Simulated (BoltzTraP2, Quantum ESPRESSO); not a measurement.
**Band extrema and thermoelectric coefficients of AlN**

How do electrons and holes move in AlN? Find the band edges, their curvature and the transport coefficients against doping.

Program: Quantum ESPRESSO 7.5. Level of theory: DFT LDA, scalar-relativistic, plane waves, PseudoDojo norm-conserving pseudopotentials. Results are calculated unless marked as measured.

The database entry behind the starting cell differs from later determinations by our own check (inner coordinate u about 0.002 short), so it need not match the best structure at ambient conditions.

### Step 1. The structure

The structure is hexagonal, space group P6_3mc (No. 186). Conventional cell: a = 3.113 Å, b = 3.113 Å, c = 4.981 Å, α = 90.00°, β = 90.00°, γ = 120.00°. Nearest to Al lie 4 N at 1.89 Å. Nearest to N lie 4 Al at 1.89 Å. Farther neighbours and most contacts between anions are not listed.

### Step 2. A first look on a coarse mesh

A cheap first run: it tells metal from semiconductor and sets the mesh and the occupations of what follows.

The input, probe.in:

```
&control
   calculation = 'scf'
   prefix = 'x'
   outdir = './tmp'
   pseudo_dir = './pseudo'
   tprnfor = .true.
   tstress = .true.
   verbosity = 'high'
/
&system
   ibrav = 0
   nat = 4
   ntyp = 2
   ecutwfc = 84.0
   occupations = 'smearing'
   smearing = 'gaussian'
   degauss = 0.01
/
&electrons
   conv_thr = 1.0d-07
   mixing_beta = 0.7
   electron_maxstep = 100
/
ATOMIC_SPECIES
 Al     26.9815  Al.upf
 N      14.0070  N.upf
CELL_PARAMETERS angstrom
     3.113000000    0.000000000    0.000000000
    -1.556500000    2.695937000    0.000000000
     0.000000000    0.000000000    4.981000000
ATOMIC_POSITIONS crystal
 Al     0.333333000   0.666667000   0.000000000
 Al     0.666667000   0.333333000   0.500000000
 N      0.333333000   0.666667000   0.380000000
 N      0.666667000   0.333333000   0.880000000
K_POINTS automatic
 6 6 4 0 0 0
```

The run is started by

```bash
$ OMP_NUM_THREADS=1 mpirun -n 8 pw.x -nk 8 -in probe.in > probe.out
```

Log:

```text
Program PWSCF v.7.5

     This program is part of the open-source Quantum ESPRESSO suite
     for quantum simulation of materials; please cite
         "P. Giannozzi et al., J. Phys.:Condens. Matter 21 395502 (2009);
         "P. Giannozzi et al., J. Phys.:Condens. Matter 29 465901 (2017);
         "P. Giannozzi et al., J. Chem. Phys. 152 154105 (2020);
     in publications or presentations arising from this work. More details at

     Message from routine setup:
     using ibrav=0 with symmetry is DISCOURAGED, use correct ibrav instead

     G-vector sticks info
     --------------------
     sticks:   dense  smooth     PW     G-vecs:    dense   smooth      PW
     Sum         805     805    241                29383    29383    4685

     Using Slab Decomposition

     bravais-lattice index     =            0
     lattice parameter (alat)  =       5.8827  a.u.
     unit-cell volume          =     282.0993 (a.u.)^3
     number of atoms/cell      =            4
     number of atomic types    =            2
     number of electrons       =        16.00
     number of Kohn-Sham states=           12
     kinetic-energy cutoff     =      84.0000  Ry
     charge density cutoff     =     336.0000  Ry
     scf convergence threshold =      1.0E-07
     mixing beta               =       0.7000
     number of iterations used =            8  plain     mixing
     Exchange-correlation= SLA  PW   NOGX NOGC
                           (   1   4   0   0   0   0   0)

     celldm(1)=   5.882717  celldm(2)=   0.000000  celldm(3)=   0.000000
     celldm(4)=   0.000000  celldm(5)=   0.000000  celldm(6)=   0.000000

     crystal axes: (cart. coord. in units of alat)
               a(1) = (   1.000000   0.000000   0.000000 )
               a(2) = (  -0.500000   0.866025   0.000000 )
               a(3) = (   0.000000   0.000000   1.600064 )

     reciprocal axes: (cart. coord. in units 2 pi/alat)
               b(1) = (  1.000000  0.577350 -0.000000 )
               b(2) = (  0.000000  1.154701  0.000000 )
               b(3) = (  0.000000 -0.000000  0.624975 )

     PseudoPot. # 1 for Al read from file:
     ./pseudo/Al.upf
     Pseudo is Norm-conserving + core correction, Zval =  3.0
     Using radial grid of 1854 points,  6 beta functions with:
                l(1) =   0
                l(2) =   0
                l(3) =   1
                l(4) =   1
                l(5) =   2
                l(6) =   2

     PseudoPot. # 2 for N  read from file:
     ./pseudo/N.upf
     Pseudo is Norm-conserving + core correction, Zval =  5.0
     Using radial grid of 1058 points,  4 beta functions with:
                l(1) =   0
                l(2) =   0
                l(3) =   1
                l(4) =   1

     atomic species   valence    mass     pseudopotential
     Al                3.00    26.98150     Al( 1.00)
     N                 5.00    14.00700     N ( 1.00)

     12 Sym. Ops. (no inversion) found ( 6 have fractional translation)

                                    s                        frac. trans.

      isym =  1     identity

 cryst.   s( 1) = (     1          0          0      )
                  (     0          1          0      )
                  (     0          0          1      )

 cart.    s( 1) = (  1.0000000  0.0000000  0.0000000 )
                  (  0.0000000  1.0000000  0.0000000 )
                  (  0.0000000  0.0000000  1.0000000 )

      isym =  2     180 deg rotation - cart. axis [0,0,1]

 cryst.   s( 2) = (    -1          0          0      )    f =(  0.0000000 )
                  (     0         -1          0      )       (  0.0000000 )
                  (     0          0          1      )       ( -0.5000000 )

 cart.    s( 2) = ( -1.0000000  0.0000000  0.0000000 )    f =(  0.0000000 )
                  (  0.0000000 -1.0000000  0.0000000 )       (  0.0000000 )
                  (  0.0000000  0.0000000  1.0000000 )       ( -0.8000321 )

      isym =  3      60 deg rotation - cryst. axis [0,0,1]

 cryst.   s( 3) = (     1          1          0      )    f =(  0.0000010 )
                  (    -1          0          0      )       (  0.0000000 )
                  (     0          0          1      )       ( -0.5000000 )

 cart.    s( 3) = (  0.5000000 -0.8660254  0.0000000 )    f =(  0.0000010 )
                  (  0.8660254  0.5000000  0.0000000 )       (  0.0000000 )
                  (  0.0000000  0.0000000  1.0000000 )       ( -0.8000321 )

      isym =  4      60 deg rotation - cryst. axis [0,0,-1]

 cryst.   s( 4) = (     0         -1          0      )    f =(  0.0000000 )
                  (     1          1          0      )       ( -0.0000010 )
                  (     0          0          1      )       ( -0.5000000 )

 cart.    s( 4) = (  0.5000000  0.8660254  0.0000000 )    f =(  0.0000005 )
                  ( -0.8660254  0.5000000  0.0000000 )       ( -0.0000009 )
                  (  0.0000000  0.0000000  1.0000000 )       ( -0.8000321 )

      isym =  5     120 deg rotation - cryst. axis [0,0,1]

 cryst.   s( 5) = (     0          1          0      )
                  (    -1         -1          0      )
                  (     0          0          1      )

 cart.    s( 5) = ( -0.5000000 -0.8660254  0.0000000 )
                  (  0.8660254 -0.5000000  0.0000000 )
                  (  0.0000000  0.0000000  1.0000000 )

      isym =  6     120 deg rotation - cryst. axis [0,0,-1]

 cryst.   s( 6) = (    -1         -1          0      )
                  (     1          0          0      )
                  (     0          0          1      )

 cart.    s( 6) = ( -0.5000000  0.8660254  0.0000000 )
                  ( -0.8660254 -0.5000000  0.0000000 )
                  (  0.0000000  0.0000000  1.0000000 )

      isym =  7     inv. 180 deg rotation - cart. axis [0,1,0]

 cryst.   s( 7) = (     1          0          0      )    f =(  0.0000010 )
                  (    -1         -1          0      )       (  0.0000000 )
                  (     0          0          1      )       ( -0.5000000 )

 cart.    s( 7) = (  1.0000000  0.0000000  0.0000000 )    f =(  0.0000010 )
                  (  0.0000000 -1.0000000  0.0000000 )       (  0.0000000 )
                  (  0.0000000  0.0000000  1.0000000 )       ( -0.8000321 )

      isym =  8     inv. 180 deg rotation - cart. axis [1,0,0]

 cryst.   s( 8) = (    -1          0          0      )
                  (     1          1          0      )
                  (     0          0          1      )

 cart.    s( 8) = ( -1.0000000  0.0000000  0.0000000 )
                  (  0.0000000  1.0000000  0.0000000 )
[...]
occupation numbers
[...]
k = 0.0000-0.5774 0.0000 (  3658 PWs)   bands (ev):

[...]
occupation numbers
[...]
k = 0.0000-0.5774 0.1562 (  3664 PWs)   bands (ev):

[...]
occupation numbers
[...]
k = 0.0000-0.5774-0.3125 (  3676 PWs)   bands (ev):

[...]
occupation numbers
[...]
k = 0.1667 0.2887 0.0000 (  3673 PWs)   bands (ev):

[...]
occupation numbers
[...]
k = 0.1667 0.2887 0.1562 (  3670 PWs)   bands (ev):

[...]
occupation numbers
[...]
k = 0.1667 0.2887-0.3125 (  3684 PWs)   bands (ev):

[...]
occupation numbers
[...]
k = 0.1667 0.4811 0.0000 (  3665 PWs)   bands (ev):

[...]
occupation numbers
[...]
k = 0.1667 0.4811 0.1562 (  3661 PWs)   bands (ev):

[...]
occupation numbers
[...]
k = 0.1667 0.4811-0.3125 (  3660 PWs)   bands (ev):

    -5.7988  -5.7988   1.6238   1.6238   4.1696   4.1696   5.8027   5.8027
    12.9646  12.9646  15.9984  15.9984

     occupation numbers
     1.0000   1.0000   1.0000   1.0000   1.0000   1.0000   1.0000   1.0000
     0.0000   0.0000   0.0000   0.0000

          k = 0.3333 0.5774 0.0000 (  3672 PWs)   bands (ev):

    -5.6121  -5.6121   1.9604   3.0034   3.0034   4.3557   4.3961   4.3961
    11.7392  15.0550  16.3786  16.3786

     occupation numbers
     1.0000   1.0000   1.0000   1.0000   1.0000   1.0000   1.0000   1.0000
     0.0000   0.0000   0.0000   0.0000

          k = 0.3333 0.5774 0.1562 (  3651 PWs)   bands (ev):

    -5.5870  -5.5870   2.2152   2.3372   2.3372   3.8532   5.3122   5.3122
    12.5861  14.9107  15.3810  15.3810

     occupation numbers
     1.0000   1.0000   1.0000   1.0000   1.0000   1.0000   1.0000   1.0000
     0.0000   0.0000   0.0000   0.0000

          k = 0.3333 0.5774-0.3125 (  3666 PWs)   bands (ev):

    -5.5615  -5.5615   1.9348   1.9348   2.9253   2.9253   6.0022   6.0022
    14.1190  14.1190  14.5598  14.5598

     occupation numbers
     1.0000   1.0000   1.0000   1.0000   1.0000   1.0000   1.0000   1.0000
     0.0000   0.0000   0.0000   0.0000

     the Fermi energy is     8.3861 ev

!    total energy              =     -51.37324444 Ry
     estimated scf accuracy    <       0.00000003 Ry
     smearing contrib. (-TS)   =      -0.00000000 Ry
     internal energy E=F+TS    =     -51.37324444 Ry

     The total energy is F=E-TS. E is the sum of the following terms:
     one-electron contribution =      -2.13597551 Ry
     hartree contribution      =      11.23413496 Ry
     xc contribution           =     -16.98495517 Ry
     ewald contribution        =     -43.48644873 Ry

     convergence has been achieved in   9 iterations

     Forces acting on atoms (cartesian axes, Ry/au):

     atom    1 type  1   force =     0.00000000   -0.00000000   -0.00448366
     atom    2 type  1   force =     0.00000000   -0.00000000   -0.00448366
     atom    3 type  2   force =     0.00000000    0.00000000    0.00448366
     atom    4 type  2   force =    -0.00000000   -0.00000000    0.00448366
     The non-local contrib.  to forces
     atom    1 type  1   force =     0.00000000    0.00000000   -0.02457967
     atom    2 type  1   force =     0.00000000   -0.00000000   -0.02457967
     atom    3 type  2   force =     0.00000000    0.00000000    0.00219327
     atom    4 type  2   force =    -0.00000000   -0.00000000    0.00219327
     The ionic contribution  to forces
     atom    1 type  1   force =     0.00000739   -0.00000439   -0.01970852
     atom    2 type  1   force =    -0.00000739    0.00000439   -0.01970852
     atom    3 type  2   force =     0.00000781   -0.00000464    0.01970852
     atom    4 type  2   force =    -0.00000781    0.00000464    0.01970852
     The local contribution  to forces
     atom    1 type  1   force =    -0.00000185    0.00000116    0.03761883
     atom    2 type  1   force =     0.00000555   -0.00000330    0.03761118
     atom    3 type  2   force =     0.00002405   -0.00001385   -0.01691955
     atom    4 type  2   force =    -0.00007216    0.00004163   -0.01691934
     The core correction contribution to forces
[...]
The Hubbard contrib.    to forces
     atom    1 type  1   force =     0.00000000    0.00000000    0.00000000
     atom    2 type  1   force =     0.00000000    0.00000000    0.00000000
     atom    3 type  2   force =     0.00000000    0.00000000    0.00000000
     atom    4 type  2   force =     0.00000000    0.00000000    0.00000000
     The SCF correction term to forces
     atom    1 type  1   force =    -0.00000000    0.00000000   -0.00000017
     atom    2 type  1   force =     0.00000000   -0.00000000   -0.00000017
     atom    3 type  2   force =    -0.00000000    0.00000000   -0.00000774
     atom    4 type  2   force =     0.00000000   -0.00000000   -0.00000774

     Total force =     0.008967     Total SCF correction =     0.000011

     Computing stress (Cartesian axis) and pressure

          total   stress  (Ry/bohr**3)                   (kbar)     P=      -58.84
  -0.00043959   0.00000000   0.00000000          -64.67        0.00        0.00
   0.00000000  -0.00043959   0.00000000            0.00      -64.67        0.00
   0.00000000   0.00000000  -0.00032082            0.00        0.00      -47.19

     kinetic stress (kbar)  11386.39      0.00      0.00
                                0.00  11386.39      0.00
                                0.00      0.00  11425.76

     local   stress (kbar)  -2114.70     -0.01      0.00
                               -0.01  -2114.72     -0.00
                                0.00     -0.00  -2661.85

     nonloc. stress (kbar)   -983.92      0.00      0.00
                                0.00   -983.92      0.00
                                0.00      0.00  -1007.20

     hartree stress (kbar)   1885.12     -0.00     -0.00
                               -0.00   1885.12     -0.00
                               -0.00     -0.00   2087.98

     exc-cor stress (kbar)   -758.18      0.00      0.00
                                0.00   -758.18      0.00
                                0.00      0.00   -758.18

     corecor stress (kbar)  -1805.97     -0.00      0.00
                               -0.00  -1805.97     -0.00
                                0.00     -0.00  -1803.83

     ewald   stress (kbar)  -7673.41      0.03     -0.00
                                0.03  -7673.38     -0.00
                               -0.00     -0.00  -7329.89

     hubbard stress (kbar)      0.00      0.00      0.00
                                0.00      0.00      0.00
                                0.00      0.00      0.00

     DFT-D   stress (kbar)      0.00      0.00      0.00
[...]
XDM     stress (kbar)      0.00      0.00      0.00
[...]
dft-nl  stress (kbar)      0.00      0.00      0.00
                                0.00      0.00      0.00
                                0.00      0.00      0.00

     TS-vdW  stress (kbar)      0.00      0.00      0.00
                                0.00      0.00      0.00
                                0.00      0.00      0.00

     MDB     stress (kbar)      0.00      0.00      0.00
                                0.00      0.00      0.00
                                0.00      0.00      0.00

     3D-RISM stress (kbar)      0.00      0.00      0.00
                                0.00      0.00      0.00
                                0.00      0.00      0.00

     Writing all to output data dir ./tmp/x.save/ :
     XML data file, charge density, pseudopotentials, collected wavefunctions

   JOB DONE.
```

Wall time 5.1 s (8 MPI ranks of AMD EPYC 7R43, shared host); peak memory 0.08 GiB.

A gap read on the k-mesh alone can miss the band edges.

Numbers from this step:

```
free energy                  : -698.9686 eV
energy per atom              : -174.7421 eV
volume per atom              : 10.45 Å³
pressure                     : -5.884 GPa
gap on the ground-state mesh : 4.255 eV
```

Force by atom:

```tsv
atom	x (eV/Å)	y (eV/Å)	z (eV/Å)	size
Al1	0.000	0.000	-0.115	0.115
Al2	0.000	0.000	-0.115	0.115
N3	0.000	0.000	0.115	0.115
N4	0.000	0.000	0.115	0.115
```

The cell starts stretched (-5.9 GPa), and the mesh shows a gap of 4.26 eV.

[end of part 1 of 4]

[Launcher and loader lines and one remark on files are left out of these logs.]

[Logs are printed without paths, hosts, clocks, repeated set-up lines and the standing remarks that a program may print on its own settings, such as how far it seeks lower states.]

[Hosts, paths, dates, database ids (printed as entryN), source tags and the programs' standing remarks are cut or masked in the printed files.]
